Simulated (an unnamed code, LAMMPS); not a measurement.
# Settings and their price: liquid 1,3,5-triphenylbenzene at 473 K (84 atoms)

Density of this cell: 1.03 g/cm³. The cell holds 84 atoms: 48 C and 36 H. Cell: a = 9.960 Å, b = 9.960 Å, c = 9.960 Å, α = 90.0°, β = 90.0°, γ = 90.0°. 2 1,3,5-triphenylbenzene placed at random, at 1.03 g/cm³; overlaps pushed apart, then 10 ps at 573 K with MMFF94 bonds, angles, torsions, charges and radii (Halgren, J. Comput. Chem. 17, 490 (1996)) in harmonic and 12-6 forms. Snapshot after 20 ps at 473 K and fixed volume.

Geometry: as in the input.

Reference run: Kohn-Sham DFT, PBE+D4, PAW (set soft_2), plane waves (unnamed code), cutoff 420 eV, Γ point, gaussian smearing of 0.025 eV.

```
r.m.s. force component                           : 1.323 eV/Å
pressure                                         : 3.587 GPa
gap (highest filled to lowest empty level) : 3.277 eV
SCF cycles                                       : 9
time                                             : 8.1 s on 4 threads of Arm Neoverse V2, shared host
```

Variants, in no order:
A. functional RPBE+D4
B. support functions medium
C. hamiltonian.xc = "r2scan"
D. k-mesh 2×2×2

Q: Order the variants from the smallest to the largest r.m.s. change of the forces.

B, D, A, C.

```csv
variant,"Δ force, r.m.s. (meV/Å)",share of r.m.s. force (%)
B. support functions medium,4.42,0.334
D. k-mesh 2×2×2,10.8,0.812
A. functional RPBE+D4,67.9,5.13
C. hamiltonian.xc = "r2scan",106,7.99
```

[Logs are printed without paths, hosts, clocks, repeated set-up lines and the standing remarks that a program may print on its own settings, such as how far it seeks lower states.]

[Hosts, paths, dates, database ids (printed as entryN), source tags and the programs' standing remarks are cut or masked in the printed files.]

[The MMFF94 radii named for the starting cell were scaled by 0.96; in molecules described by MMFF94, hydrogen bound to N, O or S took a small fixed 12-6 site in their place.]
